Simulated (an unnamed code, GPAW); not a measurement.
## Optical response of a layer of ZrS2 (model structure)

Wanted: the polarisability per area and the absorbance of a ZrS2 (model structure) sheet. The structure is a model built here, which may or may not match a known phase. The cell is first relaxed with the unnamed code.

Calculated with GPAW 26.7.0; DFT, LDA, plane-wave PAW (GPAW data sets), scalar-relativistic, RPA, optical limit.

### 1. The starting structure

The cell holds 3 atoms: 1 Zr and 2 S. Cell: a = 3.536 Å, b = 3.536 Å, c = 29.703 Å, α = 90.0°, β = 90.0°, γ = 120.0°. All Ti replaced by Zr in a single layer of TiS2. Vacuum lies along c. The height across the vacuum is the one that the program set for its solve, not the one typed.

Coordinates:

```cif
data_structure
_symmetry_space_group_name_H-M 'P 1'
_symmetry_Int_Tables_number 1
_cell_length_a 3.5365
_cell_length_b 3.5365
_cell_length_c 29.7028
_cell_angle_alpha 90.000
_cell_angle_beta 90.000
_cell_angle_gamma 120.000
_cell_volume 321.72
loop_
_atom_site_label
_atom_site_type_symbol
_atom_site_fract_x
_atom_site_fract_y
_atom_site_fract_z
_atom_site_occupancy
Zr1 Zr 0.00000 0.00000 0.31727 1
S2 S 0.33333 0.66667 0.26759 1
S3 S 0.66667 0.33333 0.36695 1
```

### 2. Relaxation

Spectra hang on bond lengths, so the cell is first brought to its minimum.

This step: DFT, LDA, plane-wave PAW, default files, scalar-relativistic, relaxation (unnamed code).

input.yaml

```yaml
crystal:
  lattice:
    - [3.5364918917, 2.9e-09, 0.0]
    - [-1.7682459484, 3.0626918171, 0.0]
    - [0.0, 0.0, 18.8475]
  atoms:
    - { symbol: Zr, position: [0.0, 0.0, 0.5] }
    - { symbol: S, position: [0.3333333333, 0.6666666667, 0.42170327] }
    - { symbol: S, position: [0.6666666667, 0.3333333333, 0.57829673] }
  periodic: [true, true, false]
kpoints:
  mp_grid: { grid: [7, 7, 1] }
scf:
  occupations: { method: fermi_dirac, width: 0.05 }
hamiltonian:
  xc: lda
output:
  forces: true
  stress: true
relax:
  f_tol: 0.02
  max_steps: 50
  cell: {}
```

Run with:

```
$ dft run input.yaml --threads 1 --pin off --max-ram 4096MiB --backend cpu --events-out ev --progress --plain --runs-dir out
```

Numbers of over 12 decimals in the logs are rounded to 6 here.

The program printed:

```text
Warning: crystal.periodic: the lattice vector that does not repeat stood 0.000° off the slab's normal, 18.848 Å along it as the deck builds it. The run solves the slab on a vector along the normal, 29.703 Å long, with every atom where it was (on the deck's vector they left 15.90 Å outside them, and the widest stretch free of ions among them is 1.48 Å). A fractional position that the run reports is one of the run's ce [...]
crystal.periodic: the lattice vector that does not repeat stood 0.000° off the slab's normal, 18.848 Å along it as the deck builds it. The run solves the slab on a vector along the normal, 29.703 Å long, with every atom where it was (on the deck's vector they left 15.90 Å outside them, and the widest stretch free of ions among them is 1.48 Å). A fractional position that the run reports is one of the run's cell, which [...]
Engine: dft, x86_64-unknown-linux-gnu
Pseudopotentials: kind: paw
Pseudopotential: Zr, paw, valence charge 12, recommended cutoff 420 eV (normal), Zr.paw
Pseudopotential: S, paw, valence charge 6, recommended cutoff 420 eV (normal), S.paw
Functional definition: SPW92
  exchange = slater_x
  correlation = pw_c
Crystal: 3 atoms, lattice volume = 321.716 Å³
Basis set: ecut = 420 eV, 6249 PW (Γ)
Bands: 16, of which v1, the nominal top of the filled ones, is band 12 counted from 1 (11 counted from 0)
Symmetry: 12 space group operations
Space group: P-3m1 (ITA 164), of the structure as read, at distance tolerance 6.9e-5 Å
k-points: 8 of 49
Non-local potential: Zr, projectors of the file, l = 0: 3, l = 1: 2, l = 2: 2, l = 3: 2
Non-local potential: S, projectors of the file, l = 0: 2, l = 1: 2, l = 2: 2
PAW form: soft (Blöchl's): semilocal exchange-correlation on the pseudo side does not see the compensation charge
PAW frozen core: Zr, regenerated for the run's functional, and the local potential with it (the file was generated under x = pbe(κ = 0.804, μ = 0.219515), c = pbe(β = 0.066725))
PAW frozen core: S, regenerated for the run's functional, and the local potential with it (the file was generated under x = pbe(κ = 0.804, μ = 0.219515), c = pbe(β = 0.066725))
PAW one-centre angular grid: Zr, 590 points (default); XC on 64 Gauss nodes
PAW one-centre angular grid: S, 110 points (default); XC on 64 Gauss nodes
Initial density: superposition of atomic densities (neutral atoms: chi_scale 0, normalization atom), corrected by the library's trained network
Initial wavefunctions: pseudopotential atomic-orbital guess
Functional: x = slater, c = lda
SCF iter   1: F=—  HF=-5821.101493 eV  |F-HF|=—  |Δ(HF+E_count)|=         —  Δρ=2.88e-3  dr2=3.76e-2  ethr=1.77e-3  ⟨swp⟩=13.0  Hψ=1188  notcnv=0
preconditioner: auto → none  [insulator: Δε(μ)=0.664 eV  Ē_g=7.896 eV  σ=0.050 eV  W_gap=1.00  n_scr=16 (ndim 8)  ℏωp=8.3 eV  f_vac=0.771  D(μ)=0.01/eV (n_scr^D=0)  ε∞_Penn≈2.1]
SCF iter   2: F=—  HF=-5821.104183 eV  |F-HF|=—  |Δ(HF+E_count)|=   2.69e-3  Δρ=2.28e-3  dr2=5.04e-2  ethr=1.57e-4  ⟨swp⟩=4.6  Hψ=397  notcnv=0
SCF iter   3: F=—  HF=-5821.095130 eV  |F-HF|=—  |Δ(HF+E_count)|=   9.05e-3  Δρ=9.35e-4  dr2=3.72e-3  ethr=1.57e-4  ⟨swp⟩=2.6  Hψ=215  notcnv=0
SCF iter   4: F=—  HF=-5821.094676 eV  |F-HF|=—  |Δ(HF+E_count)|=   4.54e-4  Δρ=2.72e-4  dr2=1.76e-4  ethr=1.55e-5  ⟨swp⟩=3.2  Hψ=228  notcnv=0
SCF iter   5: F=—  HF=-5821.094743 eV  |F-HF|=—  |Δ(HF+E_count)|=   6.70e-5  Δρ=4.30e-5  dr2=7.23e-6  ethr=7.34e-7  ⟨swp⟩=3.5  Hψ=233  notcnv=0
SCF iter   6: F=—  HF=-5821.094718 eV  |F-HF|=—  |Δ(HF+E_count)|=   2.51e-5  Δρ=2.11e-5  dr2=1.95e-6  ethr=3.01e-8  ⟨swp⟩=3.0  Hψ=285  notcnv=0
SCF iter   7: F=—  HF=-5821.094717 eV  |F-HF|=—  |Δ(HF+E_count)|=   5.36e-7  Δρ=9.55e-6  dr2=4.21e-7  ethr=8.14e-9  ⟨swp⟩=2.6  Hψ=256  notcnv=0
SCF iter   8: F=-5821.094717 eV  HF=-5821.094717 eV  |F-HF|=2.01e-8  |Δ(HF+E_count)|=   1.41e-7  Δρ=2.00e-6  dr2=2.39e-8  ethr=4.17e-10  ⟨swp⟩=7.0  Hψ=620  notcnv=0
SCF 1 converged in 8 iterations: F = -5821.094717 eV  dr2 = 2.39e-8
  greatest PAW one-centre occupation: 0.997 electrons in one spin orbital (limit 2), on the Zr atom at site 0 (counted from 0), in its partial waves of l = 0
relax step   1: F+E_penalty+E_count = -5821.09471704 eV  Δ(F+E_penalty+E_count) = +0.000e0 eV  max|allowed force component| = 2.999e-2 eV/Å  Δτ_max = 0.0000 Å  P = +2.021 N/m  Ω = 321.716 Å³  fix = [c, alpha, beta]  reactions: c +0.000 N/m  (8 SCF iters, dr2 threshold 1.00e-7 eV, accepted)
Crystal: 3 atoms, lattice volume = 336.376 Å³
Basis set: ecut = 420 eV, 6447 PW (Γ)
Initial density: handed on by an earlier stage of this run
Initial wavefunctions: those handed on with the density
iter 1 solved again at ethr=3.50e-5 eV; its pass at ethr=3.10e-3 eV (dr2=8.40e-3 eV) is discarded
SCF iter   1: F=—  HF=-5821.122876 eV  |F-HF|=—  |Δ(HF+E_count)|=         —  Δρ=1.22e-3  dr2=7.52e-3  ethr=3.50e-5  ⟨swp⟩=3.8  Hψ=1275  notcnv=0
preconditioner: auto → none  [insulator: Δε(μ)=1.058 eV  Ē_g=7.868 eV  σ=0.050 eV  W_gap=1.00  n_scr=16 (ndim 8)  ℏωp=8.1 eV  f_vac=0.774  D(μ)=0.00/eV (n_scr^D=0)  ε∞_Penn≈2.1]
SCF iter   2: F=—  HF=-5821.120879 eV  |F-HF|=—  |Δ(HF+E_count)|=   2.00e-3  Δρ=6.08e-4  dr2=2.57e-3  ethr=3.13e-5  ⟨swp⟩=2.0  Hψ=199  notcnv=0
SCF iter   3: F=—  HF=-5821.120813 eV  |F-HF|=—  |Δ(HF+E_count)|=   6.63e-5  Δρ=4.53e-4  dr2=2.29e-3  ethr=1.07e-5  ⟨swp⟩=3.0  Hψ=237  notcnv=0
SCF iter   4: F=—  HF=-5821.120357 eV  |F-HF|=—  |Δ(HF+E_count)|=   4.55e-4  Δρ=1.38e-4  dr2=3.70e-5  ethr=9.54e-6  ⟨swp⟩=2.4  Hψ=178  notcnv=0
SCF iter   5: F=—  HF=-5821.120330 eV  |F-HF|=—  |Δ(HF+E_count)|=   2.78e-5  Δρ=4.82e-5  dr2=4.10e-6  ethr=1.54e-7  ⟨swp⟩=3.1  Hψ=275  notcnv=0
SCF iter   6: F=—  HF=-5821.120329 eV  |F-HF|=—  |Δ(HF+E_count)|=   5.18e-7  Δρ=9.14e-6  dr2=3.73e-7  ethr=1.71e-8  ⟨swp⟩=3.0  Hψ=281  notcnv=0
SCF iter   7: F=-5821.120329 eV  HF=-5821.120329 eV  |F-HF|=1.71e-9  |Δ(HF+E_count)|=   1.16e-7  Δρ=1.73e-6  dr2=5.18e-9  ethr=1.25e-9  ⟨swp⟩=6.1  Hψ=564  notcnv=0
SCF 2 converged in 7 iterations: F = -5821.120329 eV  dr2 = 5.18e-9
relax step   2: F+E_penalty+E_count = -5821.12032909 eV  Δ(F+E_penalty+E_count) = -2.561e-2 eV  max|allowed force component| = 1.407e-1 eV/Å  Δτ_max = 0.0523 Å  P = +0.131 N/m  Ω = 336.376 Å³  energy of the carried Pulay correction = -3.533e-4 eV  fix = [c, alpha, beta]  reactions: c +0.000 N/m  (7 SCF iters, dr2 threshold 3.00e-7 eV, accepted)
Crystal: 3 atoms, lattice volume = 336.169 Å³
Basis set: ecut = 420 eV, 6435 PW (Γ)
iter 1 solved again at ethr=3.20e-5 eV; its pass at ethr=3.10e-3 eV (dr2=7.68e-3 eV) is discarded
SCF iter   1: F=—  HF=-5821.120669 eV  |F-HF|=—  |Δ(HF+E_count)|=         —  Δρ=7.86e-4  dr2=7.82e-3  ethr=3.20e-5  ⟨swp⟩=2.1  Hψ=987  notcnv=0
preconditioner: auto → none  [insulator: Δε(μ)=1.003 eV  Ē_g=7.822 eV  σ=0.050 eV  W_gap=1.00  n_scr=16 (ndim 8)  ℏωp=8.1 eV  f_vac=0.771  D(μ)=0.00/eV (n_scr^D=0)  ε∞_Penn≈2.1]
SCF iter   2: F=—  HF=-5821.121698 eV  |F-HF|=—  |Δ(HF+E_count)|=   1.03e-3  Δρ=9.99e-4  dr2=1.38e-2  ethr=3.20e-5  ⟨swp⟩=3.2  Hψ=287  notcnv=0
SCF iter   3: F=—  HF=-5821.119166 eV  |F-HF|=—  |Δ(HF+E_count)|=   2.53e-3  Δρ=2.39e-4  dr2=5.33e-4  ethr=3.20e-5  ⟨swp⟩=2.1  Hψ=185  notcnv=0
SCF iter   4: F=—  HF=-5821.119030 eV  |F-HF|=—  |Δ(HF+E_count)|=   1.36e-4  Δρ=4.12e-5  dr2=1.13e-5  ethr=2.22e-6  ⟨swp⟩=3.0  Hψ=224  notcnv=0
SCF iter   5: F=—  HF=-5821.119004 eV  |F-HF|=—  |Δ(HF+E_count)|=   2.60e-5  Δρ=1.94e-5  dr2=1.73e-6  ethr=4.72e-8  ⟨swp⟩=3.1  Hψ=282  notcnv=0
SCF iter   6: F=-5821.119004 eV  HF=-5821.119004 eV  |F-HF|=2.12e-7  |Δ(HF+E_count)|=   3.49e-7  Δρ=5.81e-6  dr2=2.54e-7  ethr=1.25e-9  ⟨swp⟩=7.2  Hψ=629  notcnv=0
SCF 3 converged in 6 iterations: F = -5821.119004 eV  dr2 = 2.54e-7
relax step   3: F+E_penalty+E_count = -5821.11900353 eV  Δ(F+E_penalty+E_count) = +1.326e-3 eV  max|allowed force component| = 1.900e-1 eV/Å  Δτ_max = 0.0288 Å  P = -0.657 N/m  Ω = 336.169 Å³  energy of the carried Pulay correction = -3.484e-4 eV  fix = [c, alpha, beta]  (6 SCF iters, dr2 threshold 3.00e-7 eV, rejected (line search))
[...]
relax step   4: F+E_penalty+E_count = -5821.12234098 eV  Δ(F+E_penalty+E_count) = -2.012e-3 eV  max|allowed force component| = 6.236e-3 eV/Å  Δτ_max = 0.0140 Å  P = -0.067 N/m  Ω = 335.398 Å³  energy of the carried Pulay correction = -3.302e-4 eV  fix = [c, alpha, beta]  reactions: c -0.000 N/m  (9 SCF iters, accepted)
[...]
relax step   5: F+E_penalty+E_count = -5821.12240703 eV  Δ(F+E_penalty+E_count) = -6.605e-5 eV  max|allowed force component| = 6.064e-4 eV/Å  Δτ_max = 0.0020 Å  P = -0.004 N/m  Ω = 334.846 Å³  energy of the carried Pulay correction = -3.171e-4 eV  fix = [c, alpha, beta]  reactions: c -0.000 N/m  (5 SCF iters, dr2 threshold 6.74e-9 eV, accepted)
Initial wavefunctions: pseudopotential atomic-orbital guess (no wavefunctions were taken with the density)
iter 1 solved again at ethr=1.32e-7 eV; its pass at ethr=3.10e-3 eV (dr2=3.16e-5 eV) is discarded
SCF iter   1: F=—  HF=-5821.122767 eV  |F-HF|=—  |Δ(HF+E_count)|=         —  Δρ=1.68e-5  dr2=8.74e-8  ethr=1.32e-7  ⟨swp⟩=5.5  Hψ=1737  notcnv=0
preconditioner: auto → none  [insulator: Δε(μ)=1.007 eV  Ē_g=7.852 eV  σ=0.050 eV  W_gap=1.00  n_scr=16 (ndim 8)  ℏωp=8.1 eV  f_vac=0.771  D(μ)=0.00/eV (n_scr^D=0)  ε∞_Penn≈2.1]
SCF iter   2: F=—  HF=-5821.122766 eV  |F-HF|=—  |Δ(HF+E_count)|=   1.00e-6  Δρ=8.42e-6  dr2=2.12e-8  ethr=3.64e-10  ⟨swp⟩=3.9  Hψ=343  notcnv=0
SCF iter   3: F=—  HF=-5821.122781 eV  |F-HF|=—  |Δ(HF+E_count)|=   1.55e-5  Δρ=3.26e-7  dr2=5.68e-10  ethr=8.85e-11  ⟨swp⟩=3.0  Hψ=222  notcnv=0
SCF iter   4: F=—  HF=-5821.122781 eV  |F-HF|=—  |Δ(HF+E_count)|=   1.95e-8  Δρ=2.47e-7  dr2=7.30e-10  ethr=2.37e-12  ⟨swp⟩=3.0  Hψ=265  notcnv=0
SCF iter   5: F=-5821.122781 eV  HF=-5821.122781 eV  |F-HF|=1.33e-10  |Δ(HF+E_count)|=  6.83e-10  Δρ=7.63e-8  dr2=8.82e-12  ethr=1.00e-12  ⟨swp⟩=8.6  Hψ=947  notcnv=0
SCF 6 converged in 5 iterations: F = -5821.122781 eV  dr2 = 8.82e-12
relax step   6: F+E_penalty+E_count = -5821.12278108 eV  Δ(F+E_penalty+E_count) = -3.740e-4 eV  max|allowed force component| = 7.887e-4 eV/Å  Δτ_max = 0.0000 Å  P = +0.000 N/m  Ω = 334.846 Å³  fix = [c, alpha, beta]  reactions: c +0.000 N/m  stress off target by 2.04e-4 N/m on what of the cell is left free  SCF on the basis re-selected at this cell (its energy is not comparable with the rows above)  (5 SCF iters)
basis re-selected at this cell: Δ(F+E_penalty+E_count) = -3.740e-4 eV, ΔP = +0.005 N/m vs the last step (what re-selecting the basis moved, of the pressure what is left beyond the Pulay correction that the steps carried, after the strain that the cell walked since its last selection, with what the two solves' SCF thresholds leave and, on support functions, any second-order correction that the steps lacked; it is no measure of the basis error at this ecutwfc). The dense FFT grid was sized anew with the basis: this SCF ran on 25×25×200 points, the steps before it on 24×24×200, so part of this shift can come from that change (see relax.cell in the input reference). [rest of the remark cut]
SCF converged after 5 iterations
Free energy (F): -5821.122781 eV
Harris-Foulkes:  -5821.122781 eV  (|F-HF|=1.33e-10)
Internal energy: -5821.122774 eV  (E = F + TS)
E sigma→0 (E₀):  -5821.122778 eV
Entropy (-TS):   -0.000007 eV (-0.002 meV/atom)
Fermi energy:    -6.022087 eV
--- Per-component energies (eV) ---
  E_band       = -487.897683
  E_kinetic    = 549.586848
  E_local      = -29158.532915  (includes V_loc(G=0)·N_el)
  E_nonlocal   = 140.937148
  E_hartree    = 14220.654927
  E_xc         = -354.137042
  E_vxc        = -367.505255  (∫ρ·V_xc dr)
  E_paw        = -3986.167603  (= ΣΔE_a)
  E_vpaw       = -93.693483  (= ΣTr[D̂ρ^β])
  E_aug_tail   = 0.000024  (compensation charges beyond the density's cutoff)
  E_ewald      = 12765.859043
  E_core_change = 0.676796  (= ΣΔE_core)
  E_smearing   = -0.000007  (= −TS)
  E_closure    = 0.000000  (closes the sum)
  Σ components = -5821.122781   (vs F -5821.122781, Δ=0.00e0)
--- Forces (eV/Å), atoms counted from 1 ---
  atom   1  Zr    -0.00000000    -0.00000000     0.00000000
  atom   2  S     -0.00000000    -0.00000000     0.00078873
  atom   3  S      0.00000000     0.00000000    -0.00078873
  max |Σ_I F_I| component: 1.85e-17 eV/Å
--- 2D stress c σ (N/m, compression-positive) ---
        0.000204       0.000000       0.000000
        0.000000       0.000204       0.000000
        0.000000       0.000000       0.000000
  P = ½ c Tr σ = 0.0002 N/m
--- Relaxed structure (5 steps of the walk, 4 accepted, 1 SCFs on fresh bases) ---
  F+E_penalty+E_count = -5821.12278108 eV   max|allowed force component| = 7.887e-4 eV/Å   (the final SCF, on the basis selected at the relaxed cell)
  cell:  # Å, volume = 334.8464 Å³
    - [3.607936, 2.9812784801368472e-9, 0]
    - [-1.803968, 3.124564, 0]
    - [0, 0, 29.702790]
  atoms:
    - { symbol: Zr, position: [0, 0, 0.317268] }
    - { symbol: S, position: [0.333333, 0.666667, 0.268808] }
    - { symbol: S, position: [0.666667, 0.333333, 0.365728] }
```

The job ended after 24 s (1 thread of AMD EPYC 7R43, shared host; peak memory 0.47 GiB).

With the open boundary the program solves in a cell lengthened to 29.7 Å along the normal; volumes below are of that cell.

Step by step:

```csv
step,energy less that of the first step (eV),largest force component (eV/Å),volume (Å³)
1,0.0000,0.0300,321.72
2,-0.0256,0.1407,336.38
3,-0.0243,0.1900,336.17
4,-0.0276,0.0062,335.40
5,-0.0277,0.0006,334.85
6*,-0.0281,0.0008,334.85
```

Relaxation steps marked * repeat the geometry before them on a plane-wave basis chosen anew for their cell, so energy and pressure can jump there. Relaxation step 3 was tried and not accepted.

Forces are held to the 12 operations that the run works with; a distortion that breaks them can't arise in this run.

```csv
cell as run,before,after,change
a (Å),3.536,3.608,+2.0 %
b (Å),3.536,3.608,+2.0 %
```

The atoms that moved most (Å, along periodic axes as changes of fractional coordinates times the final cell, across vacuum about the mean position):

```csv
atom,dx,dy,dz,length
S3,0.000,0.000,-0.036,0.036
S2,0.000,0.000,0.036,0.036
```

Final coordinates:

```
Zr S
1.0
     3.60794    0.00000    0.00000
    -1.80397    3.12456    0.00000
     0.00000    0.00000   29.70279
Zr S
1 2
Direct
  0.00000 0.00000 0.31727
  0.33333 0.66667 0.26881
  0.66667 0.33333 0.36573
```

The relaxation ends with a largest force component of 7.9e-4 eV/Å.

(Continued in part 2 of 2.)

[Machine, clock and banner lines and Python warnings are left out of the logs.]

[Logs are printed without paths, hosts, clocks, repeated set-up lines and the standing remarks that a program may print on its own settings, such as how far it seeks lower states.]

[Hosts, paths, dates, database ids (printed as entryN), source tags and the programs' standing remarks are cut or masked in the printed files.]
